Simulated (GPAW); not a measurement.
Two runs on BN (P6_3/mmc).

The database entry behind the starting cell differs from later determinations by our own check (about 0.3 % short, minor phase), so it need not match the best structure at ambient conditions.

It takes space group P6_3/mmc (No. 194, hexagonal). Conventional cell: a = 2.498 Å, b = 2.498 Å, c = 6.636 Å, α = 90.00°, β = 90.00°, γ = 120.00°. Nearest to B lie 3 N at 1.44 Å. Nearest to N lie 3 B at 1.44 Å. Farther neighbours and most contacts between anions are not listed.

```cif
data_structure
_symmetry_space_group_name_H-M 'P 1'
_symmetry_Int_Tables_number 1
_cell_length_a 2.4982
_cell_length_b 2.4982
_cell_length_c 6.6357
_cell_angle_alpha 90.000
_cell_angle_beta 90.000
_cell_angle_gamma 120.000
_cell_volume 35.87
loop_
_atom_site_label
_atom_site_type_symbol
_atom_site_fract_x
_atom_site_fract_y
_atom_site_fract_z
_atom_site_occupancy
B1 B 0.33333 0.66667 0.25000 1
B2 B 0.66667 0.33333 0.75000 1
N3 N 0.33333 0.66667 0.75000 1
N4 N 0.66667 0.33333 0.25000 1
```

The cell and positions come from the Crystallography Open Database and are kept as given unless a step says otherwise.

The first (GPAW, G0W0 on PBE, PAW, 6×6×4 mesh, 196 bands, screening to 180 eV, Godby-Needs plasmon pole) moved the gap on the mesh from 4.28 eV to 5.93 eV.

**Question.** What gap does the second give (GPAW, G0W0 on PBE, PAW, 6×6×4 mesh, 196 bands, screening to 180 eV, full frequency, Hilbert transform)?

5.95 eV, that is +0.02 eV from the first. These two treatments agree here; that need not hold for other pole counts or grids.

These stock PAW sets were not made for GW.

In the G0W0 run levels were corrected at 3 k points alone, so a gap called «on the mesh» is the least over those, and an edge elsewhere would be missed.

Measured cost of this study's runs, whether or not they are used above (GPAW, PBE, BN, 4 atoms, cutoff 600 eV), all on 8 MPI ranks of Intel Xeon 6975P-C (Granite Rapids), shared host:

| run | k-mesh | bands | screening cutoff | frequencies | wall time |
| --- | --- | --- | --- | --- | --- |
| SCF | 9×9×4 | – | – | – | 4 s |
| states at fixed density | 6×6×4 | 433 | – | – | 6.5 s |
| G0W0 | 6×6×4 | 196 | 180 eV | plasmon pole | 97 s |
| G0W0 | 6×6×4 | 196 | 180 eV | full frequency | 2.6 min |

Each time is that of one step. Some steps read the files of earlier runs, which need not all be listed here.

[Paths, hosts, dates, memory and timing lines, banners, echoed tables and standing remarks are left out of the program output.]

[Logs are printed without paths, hosts, clocks, repeated set-up lines and the standing remarks that a program may print on its own settings, such as how far it seeks lower states.]

[Runs of the session that timed out or met a known fault of the program may be left out.]

[Hosts, paths, dates, database ids (printed as entryN), source tags and the programs' standing remarks are cut or masked in the printed files.]
